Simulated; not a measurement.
**Charge state 0 of Zn_i (6-fold void) in ZnS (F-43m)**

One charge state (0) of a self-interstitial in ZnS (F-43m), run in a cell of 54 host atoms with 1 Zn put in.

Calculated with an electronic-structure code; plane-wave PAW DFT, r2SCAN and PBEsol; relaxation and single points of a defect supercell.

### Step 1. Starting point

The cell holds 55 atoms: 28 Zn and 27 S. Its edges and angles: a = 11.435 Å, b = 11.435 Å, c = 11.435 Å, α = 60.0°, β = 60.0°, γ = 60.0°. It derives from ZnS (space group F-43m). Nearest the centre at fractional (0.125, 0.292, 0.792): Zn55 at 0.00 Å, Zn7 at 2.23 Å, S6 at 2.23 Å, Zn29 at 2.23 Å, S42 at 2.23 Å, S4 at 2.23 Å, Zn11 at 2.23 Å, S48 at 3.50 Å.

The host's dielectric constants go in as inputs: 6.09 for the electrons alone, 9.21 with the ions, computed on the host (DFPT, PBEsol, on the r2SCAN cell), and a cell off the functional's own equilibrium shifts the ionic part.

The cell's shortest repeat is 11.4 Å.

### Step 2. Relaxation, r2SCAN

Random displacements of about 0.05 Å break the site symmetry at the start, so that the relaxation can reach a distorted minimum if there is one. Forces are taken at one point at (¼, ¼, ¼).

File q0.relax/input.yaml:

```yaml
crystal:
  lattice:
    - [0.0, 8.08548368, 8.08548368]
    - [8.08548368, 0.0, 8.08548368]
    - [8.08548368, 8.08548368, 0.0]
  atoms:
    - { symbol: Zn, position: [0.0, 0.0, 0.0] }
    - { symbol: S, position: [0.25, 0.25, 0.25] }
    - { symbol: Zn, position: [0.0, 0.0, 0.33333333] }
    - { symbol: S, position: [0.25, 0.25, 0.58333333] }
    - { symbol: Zn, position: [0.0, 0.0, 0.66666667] }
    - { symbol: S, position: [0.25, 0.25, 0.91666667] }
    - { symbol: Zn, position: [0.0, 0.33333333, 0.0] }
    - { symbol: S, position: [0.25, 0.58333333, 0.25] }
    - { symbol: Zn, position: [0.0, 0.33333333, 0.33333333] }
    - { symbol: S, position: [0.25, 0.58333333, 0.58333333] }
    - { symbol: Zn, position: [0.0, 0.33333333, 0.66666667] }
    - { symbol: S, position: [0.25, 0.58333333, 0.91666667] }
    - { symbol: Zn, position: [0.0, 0.66666667, 0.0] }
    - { symbol: S, position: [0.25, 0.91666667, 0.25] }
    - { symbol: Zn, position: [0.0, 0.66666667, 0.33333333] }
    - { symbol: S, position: [0.25, 0.91666667, 0.58333333] }
    - { symbol: Zn, position: [0.0, 0.66666667, 0.66666667] }
    - { symbol: S, position: [0.25, 0.91666667, 0.91666667] }
    - { symbol: Zn, position: [0.33333333, 0.0, 0.0] }
    - { symbol: S, position: [0.58333333, 0.25, 0.25] }
    - { symbol: Zn, position: [0.33333333, 0.0, 0.33333333] }
    - { symbol: S, position: [0.58333333, 0.25, 0.58333333] }
    - { symbol: Zn, position: [0.33333333, 0.0, 0.66666667] }
    - { symbol: S, position: [0.58333333, 0.25, 0.91666667] }
    - { symbol: Zn, position: [0.33333333, 0.33333333, 0.0] }
    - { symbol: S, position: [0.58333333, 0.58333333, 0.25] }
    - { symbol: Zn, position: [0.33333333, 0.33333333, 0.33333333] }
    - { symbol: S, position: [0.58333333, 0.58333333, 0.58333333] }
    - { symbol: Zn, position: [0.33333333, 0.33333333, 0.66666667] }
    - { symbol: S, position: [0.58333333, 0.58333333, 0.91666667] }
    - { symbol: Zn, position: [0.33333333, 0.66666667, 0.0] }
    - { symbol: S, position: [0.58333333, 0.91666667, 0.25] }
    - { symbol: Zn, position: [0.33333333, 0.66666667, 0.33333333] }
    - { symbol: S, position: [0.58333333, 0.91666667, 0.58333333] }
    - { symbol: Zn, position: [0.33333333, 0.66666667, 0.66666667] }
    - { symbol: S, position: [0.58333333, 0.91666667, 0.91666667] }
    - { symbol: Zn, position: [0.66666667, 0.0, 0.0] }
    - { symbol: S, position: [0.91666667, 0.25, 0.25] }
    - { symbol: Zn, position: [0.66666667, 0.0, 0.33333333] }
    - { symbol: S, position: [0.91666667, 0.25, 0.58333333] }
    - { symbol: Zn, position: [0.66666667, 0.0, 0.66666667] }
    - { symbol: S, position: [0.91666667, 0.25, 0.91666667] }
    - { symbol: Zn, position: [0.66666667, 0.33333333, 0.0] }
    - { symbol: S, position: [0.91666667, 0.58333333, 0.25] }
    - { symbol: Zn, position: [0.66666667, 0.33333333, 0.33333333] }
    - { symbol: S, position: [0.91666667, 0.58333333, 0.58333333] }
    - { symbol: Zn, position: [0.66666667, 0.33333333, 0.66666667] }
    - { symbol: S, position: [0.91666667, 0.58333333, 0.91666667] }
    - { symbol: Zn, position: [0.66666667, 0.66666667, 0.0] }
    - { symbol: S, position: [0.91666667, 0.91666667, 0.25] }
    - { symbol: Zn, position: [0.66666667, 0.66666667, 0.33333333] }
    - { symbol: S, position: [0.91666667, 0.91666667, 0.58333333] }
    - { symbol: Zn, position: [0.66666667, 0.66666667, 0.66666667] }
    - { symbol: S, position: [0.91666667, 0.91666667, 0.91666667] }
    - { symbol: Zn, position: [0.125, 0.291667, 0.791667] }
  host:
    repeats: [3, 3, 3]
    atoms:
      - { symbol: Zn, position: [0.0, 0.0, 0.0] }
      - { symbol: S, position: [0.75, 0.75, 0.75] }
basis:
  ecutwfc: 500
  xc_grid: 2
hamiltonian:
  xc: r2scan
  pseudopotentials: { kind: paw, paw: { folder: soft_1 } }
kpoints:
  mp_grid: { grid: [1, 1, 1], shift: [0.25, 0.25, 0.25] }
scf:
  occupations: { method: fixed }
  max_iter: 100
output:
  forces: true
  charged_corrections:
    epsilon: 6.09
    static_epsilon: 9.21
    defect_position: [0.125, 0.291667, 0.791667]
relax:
  f_tol: 0.02
  max_steps: 80
  random_displacement: { amplitude: 0.05, seed: 1255 }
checkpoint:
  write: "../q0.relax.run"
  compress: false
  write_wavefunctions: true
  write_every: 100000
```

Command:

```
dft run input.yaml --threads 8 --pin off --max-ram 15073MiB --backend cpu --events-out ev --progress --plain --runs-dir out
```

Numbers of over 12 decimals in the logs are rounded to 6 here.

The program printed:

```text
[... repeated set-up lines and file paths are left out, and long positions are rounded to six places ...]
Engine: dft, aarch64-unknown-linux-gnu
Pseudopotentials: kind: paw
Pseudopotential: Zn, paw, valence charge 12, recommended cutoff 500 eV (meta_gga), soft_1/Zn.paw
Pseudopotential: S, paw, valence charge 6, recommended cutoff 500 eV (meta_gga), soft_1/S.paw
Functional definition: r2SCAN
  parameter k0 = 0.174
  parameter k1 = 0.065
  parameter a1 = 4.9479
  exchange = r2scan_x(k0 = k0, k1 = k1, a1 = a1)
  correlation = r2scan_c
Crystal: 55 atoms, lattice volume = 1057.178 Å³
Basis set: ecut = 500 eV, 26813 PW (Γ), exchange–correlation on 180×180×180 points (8 copies of the dense FFT grid, shifted against one another)
Bands: 304, of which v1, the nominal top of the filled ones, is band 249 counted from 1 (248 counted from 0)
Symmetry: 1 space group operations
k-points: 1
Non-local potential: Zn, projectors of the file, l = 0: 2, l = 1: 2, l = 2: 3, l = 3: 1
Non-local potential: S, projectors of the file, l = 0: 2, l = 1: 2, l = 2: 1
PAW form: soft (Blöchl's): semilocal exchange-correlation on the pseudo side does not see the compensation charge
PAW frozen core: Zn, regenerated for the run's functional (the file was generated under x = pbe(κ = 0.804, μ = 0.219515), c = pbe(β = 0.066725))
PAW frozen core: S, regenerated for the run's functional (the file was generated under x = pbe(κ = 0.804, μ = 0.219515), c = pbe(β = 0.066725))
PAW one-centre angular grid: Zn, 590 points (default); XC on 160 Gauss nodes
PAW one-centre angular grid: S, 302 points (default); XC on 160 Gauss nodes
Initial density: superposition of atomic densities (chi_scale 0.1, normalization cell, long waves kept (reshape's long-wave potential 0.15 eV rms))
Initial wavefunctions: pseudopotential atomic-orbital guess
Functional: x = r2scan, c = r2scan; τ floored in thin density (d = 2e-4 eV/Å³)
SCF iter   1: F=—  HF=-117621.839289 eV  |F-HF|=—  |Δ(HF+E_count)|=         —  Δρ=5.33e-2  dr2=1.87e1  dr2_τ=4.66e-1  ethr=3.10e-3  ⟨swp⟩=6.0  Hψ=1139  notcnv=0  defer=52
preconditioner: auto → Resta (q_TF=auto, 2.407 Å⁻¹)  ε∞=5.5  [insulator: Δε(μ)=1.079 eV  Ē_g=11.994 eV  n_scr=258 (ndim 8)  ℏωp=25.5 eV  f_vac=0.000  ε∞_Penn≈5.5]
SCF iter   2: F=—  HF=-117619.898290 eV  |F-HF|=—  |Δ(HF+E_count)|=    1.94e0  Δρ=1.86e-2  dr2=3.32e0  dr2_τ=4.36e-2  ethr=3.10e-3  ⟨swp⟩=2.0  Hψ=560  notcnv=0  defer=52
SCF iter   3: F=—  HF=-117620.071942 eV  |F-HF|=—  |Δ(HF+E_count)|=   1.74e-1  Δρ=1.35e-2  dr2=1.29e0  dr2_τ=1.44e-2  ethr=6.66e-4  ⟨swp⟩=3.0  Hψ=480  notcnv=0  defer=53
SCF iter   4: F=—  HF=-117619.970320 eV  |F-HF|=—  |Δ(HF+E_count)|=   1.02e-1  Δρ=3.86e-3  dr2=1.11e-1  dr2_τ=1.33e-3  ethr=2.59e-4  ⟨swp⟩=2.0  Hψ=563  notcnv=0  defer=53
SCF iter   5: F=—  HF=-117619.997343 eV  |F-HF|=—  |Δ(HF+E_count)|=   2.70e-2  Δρ=1.45e-3  dr2=1.41e-2  dr2_τ=3.91e-4  ethr=2.22e-5  ⟨swp⟩=3.0  Hψ=484  notcnv=0  defer=53
SCF iter   6: F=—  HF=-117619.994820 eV  |F-HF|=—  |Δ(HF+E_count)|=   2.52e-3  Δρ=6.38e-4  dr2=2.64e-3  dr2_τ=4.69e-5  ethr=2.83e-6  ⟨swp⟩=3.0  Hψ=733  notcnv=0  defer=53
SCF iter   7: F=—  HF=-117619.995073 eV  |F-HF|=—  |Δ(HF+E_count)|=   2.53e-4  Δρ=2.19e-4  dr2=4.62e-4  dr2_τ=6.23e-6  ethr=5.31e-7  ⟨swp⟩=2.0  Hψ=528  notcnv=0  defer=53
SCF iter   8: F=—  HF=-117619.995363 eV  |F-HF|=—  |Δ(HF+E_count)|=   2.90e-4  Δρ=8.18e-5  dr2=5.46e-5  dr2_τ=1.47e-6  ethr=9.27e-8  ⟨swp⟩=2.0  Hψ=480  notcnv=0  defer=53
SCF iter   9: F=—  HF=-117619.995361 eV  |F-HF|=—  |Δ(HF+E_count)|=   2.39e-6  Δρ=5.08e-5  dr2=1.49e-5  dr2_τ=2.20e-7  ethr=2.01e-9  ⟨swp⟩=6.0  Hψ=1499  notcnv=0
SCF iter  10: F=-117619.995358 eV  HF=-117619.995358 eV  |F-HF|=6.44e-7  |Δ(HF+E_count)|=   2.76e-6  Δρ=1.40e-5  dr2=1.23e-6  dr2_τ=2.89e-8  ethr=2.01e-9  ⟨swp⟩=5.0  Hψ=1134  notcnv=0
SCF 1 converged in 10 iterations: F = -117619.995358 eV  dr2 = 1.23e-6
  greatest PAW one-centre occupation: 0.984 electrons in one spin orbital (limit 2), on the Zn atom at site 16 (counted from 0), in its partial waves of l = 2
relax step   1: F+E_penalty+E_count = -117619.99535850 eV  Δ(F+E_penalty+E_count) = +0.000e0 eV  max|allowed force component| = 2.789e0 eV/Å  Δτ_max = 0.0000 Å  (10 SCF iters, dr2 threshold 1.00e-5 eV, accepted)
[... the SCF cycles and remarks between the steps are left out from here to the last step ...]
relax step   2: F+E_penalty+E_count = -117621.38438753 eV  Δ(F+E_penalty+E_count) = -1.389e0 eV  max|allowed force component| = 1.539e0 eV/Å  Δτ_max = 0.0993 Å  (7 SCF iters, dr2 threshold 1.00e-4 eV, accepted)
relax step   3: F+E_penalty+E_count = -117622.13640949 eV  Δ(F+E_penalty+E_count) = -7.520e-1 eV  max|allowed force component| = 4.517e-1 eV/Å  Δτ_max = 0.1957 Å  (6 SCF iters, dr2 threshold 1.00e-4 eV, accepted)
relax step   4: F+E_penalty+E_count = -117622.30088088 eV  Δ(F+E_penalty+E_count) = -1.645e-1 eV  max|allowed force component| = 3.017e-1 eV/Å  Δτ_max = 0.2000 Å  (6 SCF iters, dr2 threshold 1.76e-5 eV, accepted)
relax step   5: F+E_penalty+E_count = -117622.41535158 eV  Δ(F+E_penalty+E_count) = -1.145e-1 eV  max|allowed force component| = 1.433e-1 eV/Å  Δτ_max = 0.1930 Å  (7 SCF iters, dr2 threshold 7.85e-6 eV, accepted)
relax step   6: F+E_penalty+E_count = -117622.45506667 eV  Δ(F+E_penalty+E_count) = -3.972e-2 eV  max|allowed force component| = 1.577e-1 eV/Å  Δτ_max = 0.2000 Å  (8 SCF iters, dr2 threshold 4.63e-6 eV, accepted)
relax step   7: F+E_penalty+E_count = -117622.46844478 eV  Δ(F+E_penalty+E_count) = -1.338e-2 eV  max|allowed force component| = 8.585e-2 eV/Å  Δτ_max = 0.2000 Å  (8 SCF iters, dr2 threshold 5.61e-6 eV, accepted)
relax step   8: F+E_penalty+E_count = -117622.47952080 eV  Δ(F+E_penalty+E_count) = -1.108e-2 eV  max|allowed force component| = 8.317e-2 eV/Å  Δτ_max = 0.1067 Å  (8 SCF iters, dr2 threshold 2.19e-6 eV, accepted)
relax step   9: F+E_penalty+E_count = -117622.48758186 eV  Δ(F+E_penalty+E_count) = -8.061e-3 eV  max|allowed force component| = 2.659e-2 eV/Å  Δτ_max = 0.0636 Å  (7 SCF iters, dr2 threshold 2.05e-6 eV, accepted)
relax step  10: F+E_penalty+E_count = -117622.48985443 eV  Δ(F+E_penalty+E_count) = -2.273e-3 eV  max|allowed force component| = 1.601e-2 eV/Å  Δτ_max = 0.0501 Å  (9 SCF iters, accepted)
SCF iter   1: F=—  HF=-117622.475477 eV  |F-HF|=—  |Δ(HF+E_count)|=         —  Δρ=6.55e-4  dr2=2.28e-3  dr2_τ=1.35e-2  ethr=4.70e-6  ⟨swp⟩=6.0  Hψ=918  notcnv=0  defer=53
SCF iter   2: F=—  HF=-117622.489474 eV  |F-HF|=—  |Δ(HF+E_count)|=   1.40e-2  Δρ=3.82e-4  dr2=8.45e-4  dr2_τ=2.40e-5  ethr=4.59e-7  ⟨swp⟩=3.0  Hψ=807  notcnv=0  defer=53
SCF iter   3: F=—  HF=-117622.489656 eV  |F-HF|=—  |Δ(HF+E_count)|=   1.82e-4  Δρ=1.82e-4  dr2=1.95e-4  dr2_τ=2.64e-6  ethr=1.70e-7  ⟨swp⟩=2.0  Hψ=476  notcnv=0  defer=53
SCF iter   4: F=—  HF=-117622.489733 eV  |F-HF|=—  |Δ(HF+E_count)|=   7.66e-5  Δρ=3.95e-5  dr2=1.70e-5  dr2_τ=3.50e-7  ethr=3.92e-8  ⟨swp⟩=2.0  Hψ=476  notcnv=0  defer=52
SCF iter   5: F=—  HF=-117622.490393 eV  |F-HF|=—  |Δ(HF+E_count)|=   6.60e-4  Δρ=3.26e-5  dr2=8.17e-6  dr2_τ=1.19e-7  ethr=3.42e-9  ⟨swp⟩=2.0  Hψ=476  notcnv=0  defer=51
SCF iter   6: F=—  HF=-117622.490391 eV  |F-HF|=—  |Δ(HF+E_count)|=   2.18e-6  Δρ=8.92e-6  dr2=1.45e-6  dr2_τ=2.03e-8  ethr=1.64e-9  ⟨swp⟩=2.0  Hψ=476  notcnv=0  defer=50
SCF iter   7: F=-117622.490391 eV  HF=-117622.490391 eV  |F-HF|=5.65e-8  |Δ(HF+E_count)|=   2.65e-8  Δρ=2.46e-6  dr2=6.20e-8  dr2_τ=6.81e-10  ethr=2.01e-11  ⟨swp⟩=4.0  Hψ=1511  notcnv=0
SCF 11 converged in 7 iterations: F = -117622.490391 eV  dr2 = 6.20e-8
relax step  11: F+E_penalty+E_count = -117622.49039053 eV  Δ(F+E_penalty+E_count) = -5.361e-4 eV  max|allowed force component| = 8.593e-3 eV/Å  Δτ_max = 0.0180 Å  (7 SCF iters, accepted)
NSCF: frozen V_eff on 1 k-points
the band table was solved once a step of the walk had ended and its energy, with any forces and stress, was formed, with the checks that follow a solve (1330 applications of the Hamiltonian). They found nothing against the state; [...]
iter 1 solved again at ethr=1.25e-11 eV; its pass at ethr=3.10e-3 eV (dr2=6.21e-8 eV) is discarded
SCF iter   1: F=—  HF=-117622.490391 eV  |F-HF|=—  |Δ(HF+E_count)|=         —  Δρ=2.46e-6  dr2=6.20e-8  dr2_τ=6.81e-10  ethr=1.25e-11  ⟨swp⟩=1.0  Hψ=845  notcnv=0
SCF iter   2: F=-117622.490391 eV  HF=-117622.490391 eV  |F-HF|=7.74e-9  |Δ(HF+E_count)|=   1.23e-8  Δρ=1.17e-6  dr2=1.77e-8  dr2_τ=2.14e-10  ethr=1.25e-11  ⟨swp⟩=5.0  Hψ=1015  notcnv=0
SCF 12 converged in 2 iterations: F = -117622.490391 eV  dr2 = 1.77e-8
NSCF: frozen V_eff on 1 k-points
the band table was solved once a step of the walk had ended and its energy, with any forces and stress, was formed, with the checks that follow a solve (924 applications of the Hamiltonian). They found nothing against the state; [...]
SCF converged after 2 iterations
Free energy (F): -117622.490391 eV
Harris-Foulkes:  -117622.490391 eV  (|F-HF|=7.74e-9)
Internal energy: -117622.490391 eV  (E = F + TS)
E sigma→0 (E₀):  -117622.490391 eV
Fermi energy:    7.752641 eV
--- Per-component energies (eV) ---
  E_band       = 64.418141
  E_kinetic    = 6967.923718
  E_local      = -63466.723168  (includes V_loc(G=0)·N_el)
  E_nonlocal   = 24064.450811
  E_hartree    = 24324.839252
  E_xc         = -4232.505317
  E_vxc        = -3852.974102  (∫ρ·V_xc dr)
  E_paw        = -70314.296235  (= ΣΔE_a)
  E_vpaw       = -12485.191395  (= ΣTr[D̂ρ^β])
  E_aug_tail   = 0.001973  (compensation charges beyond the density's cutoff)
  E_vtau       = 187.253014  (kinetic-family band-sum trace: ∫τ·v_τ [+ j·A + Jᵃ·Aᵃ] dr)
  E_ewald      = -34958.104450
  E_core_change = -8.076974  (= ΣΔE_core)
  E_smearing   = -0.000000  (= −TS)
  E_closure    = -0.000000  (closes the sum)
  Σ components = -117622.490391   (vs F -117622.490391, Δ=0.00e0)
--- Forces (eV/Å), atoms counted from 1 ---
  atom   1  Zn    -0.00113424     0.00008075    -0.00102820
  atom   2  S     -0.00021121     0.00167557     0.00306882
  [... 1 atom left out ...]
  atom   4  S     -0.00738582     0.00286259    -0.00026144
  [... 1 atom left out ...]
  atom   6  S     -0.00288596     0.00454796     0.00435157
  atom   7  Zn    -0.00509962    -0.00208768     0.00047478
  [... 2 atoms left out ...]
  atom  10  S      0.00356446    -0.00180970     0.00447301
  atom  11  Zn     0.00448242     0.00740752     0.00296696
  [... 5 atoms left out ...]
  atom  17  Zn    -0.00600225     0.00391499    -0.00642106
  [... 11 atoms left out ...]
  atom  29  Zn     0.00087623    -0.00343843    -0.00847609
  [... 12 atoms left out ...]
  atom  42  S     -0.00374316    -0.00067595    -0.00044009
  [... 5 atoms left out ...]
  atom  48  S      0.00461013    -0.00404799     0.00515276
  [... 6 atoms left out ...]
  atom  55  Zn     0.00113075    -0.00717910    -0.00860164
  max |Σ_I F_I| component: 1.69e-3 eV/Å
--- Band table (eV) ---
  k-point 0: bands = ["-7.9073", "-7.5145", "-7.3171", "-7.3131", [... 296 left out ...] "12.9172", "12.9520", "13.0957", "13.1005"]
--- Relaxed structure (11 steps of the walk, 11 accepted, 0 SCFs on fresh bases) ---
  F+E_penalty+E_count = -117622.49039053 eV   max|allowed force component| = 8.593e-3 eV/Å
  atoms:
    - { symbol: Zn, position: [-0.001674, -0.006318, 0.004059] }
    - { symbol: S, position: [0.250238, 0.247482, 0.250671] }
    [... 1 atom left out ...]
    - { symbol: S, position: [0.262652, 0.240193, 0.576405] }
    [... 1 atom left out ...]
    - { symbol: S, position: [0.254234, 0.241768, 0.921909] }
    - { symbol: Zn, position: [-0.010675, 0.323488, 0.018985] }
    [... 2 atoms left out ...]
    - { symbol: S, position: [0.255340, 0.585024, 0.577718] }
    - { symbol: Zn, position: [0.001325, 0.334763, 0.670381] }
    [... 5 atoms left out ...]
    - { symbol: Zn, position: [-0.008923, 0.679126, 0.660391] }
    [... 11 atoms left out ...]
    - { symbol: Zn, position: [0.353010, 0.322346, 0.657369] }
    [... 12 atoms left out ...]
    - { symbol: S, position: [0.907655, 0.239985, 0.930918] }
    [... 5 atoms left out ...]
    - { symbol: S, position: [0.908943, 0.585609, 0.923551] }
    [... 6 atoms left out ...]
    - { symbol: Zn, position: [0.091528, 0.417575, 0.757328] }
```

It took 2.7 min on 8 threads of Arm Neoverse V2, shared host; peak memory 3 GiB.

The steps of the relaxation:

| step | energy less that of the first step (eV) | largest force component (eV/Å) |
| --- | --- | --- |
| 1 | 0.0000 | 2.7893 |
| 2 | -1.3890 | 1.5385 |
| 3 | -2.1411 | 0.4517 |
| 4 | -2.3055 | 0.3017 |
| 5 | -2.4200 | 0.1433 |
| 6 | -2.4597 | 0.1577 |
| 7 | -2.4731 | 0.0858 |
| 8 | -2.4842 | 0.0832 |
| 9 | -2.4922 | 0.0266 |
| 10 | -2.4945 | 0.0160 |
| 11 | -2.4950 | 0.0086 |

The atoms that moved most (Å, from the sites as typed, ahead of the random displacement, the mean shift of all atoms taken out):

```
atom      dx      dy      dz  length
Zn55   0.733  -0.548   0.752   1.184
Zn29  -0.171   0.084   0.075   0.205
 Zn7   0.066   0.067  -0.162   0.187
 S42   0.027   0.042  -0.149   0.158
  S4  -0.143   0.046   0.027   0.153
 S46   0.020  -0.133   0.016   0.136
Zn17   0.043  -0.123   0.033   0.134
 S22  -0.045   0.087   0.058   0.114
```

The largest force component ends at 0.0086 eV/Å, within the tolerance of 0.02 eV/Å. The energy fell by 2.50 eV, counted from the randomly displaced start.

Neighbours of Zn55 at the end:

| atom | distance (Å) |
| --- | --- |
| Zn11 | 2.427 |
| Zn29 | 2.450 |
| Zn17 | 2.453 |
| Zn7 | 2.453 |
| S6 | 2.650 |
| S10 | 2.683 |
| S48 | 2.708 |
| S4 | 2.899 |
| S42 | 2.924 |
| S46 | 2.955 |

[end of part 1 of 3]

[Logs are printed without paths, hosts, clocks, repeated set-up lines and the standing remarks that a program may print on its own settings, such as how far it seeks lower states.]

[Hosts, paths, dates, database ids (printed as entryN), source tags and the programs' standing remarks are cut or masked in the printed files.]

[A defect's name tells the site on which it was built; relaxed atoms can leave that site.]

[For some hosts the program warned that the k-mesh of the response run may be too coarse for force constants and the static dielectric constant; such warnings are not shown here.]
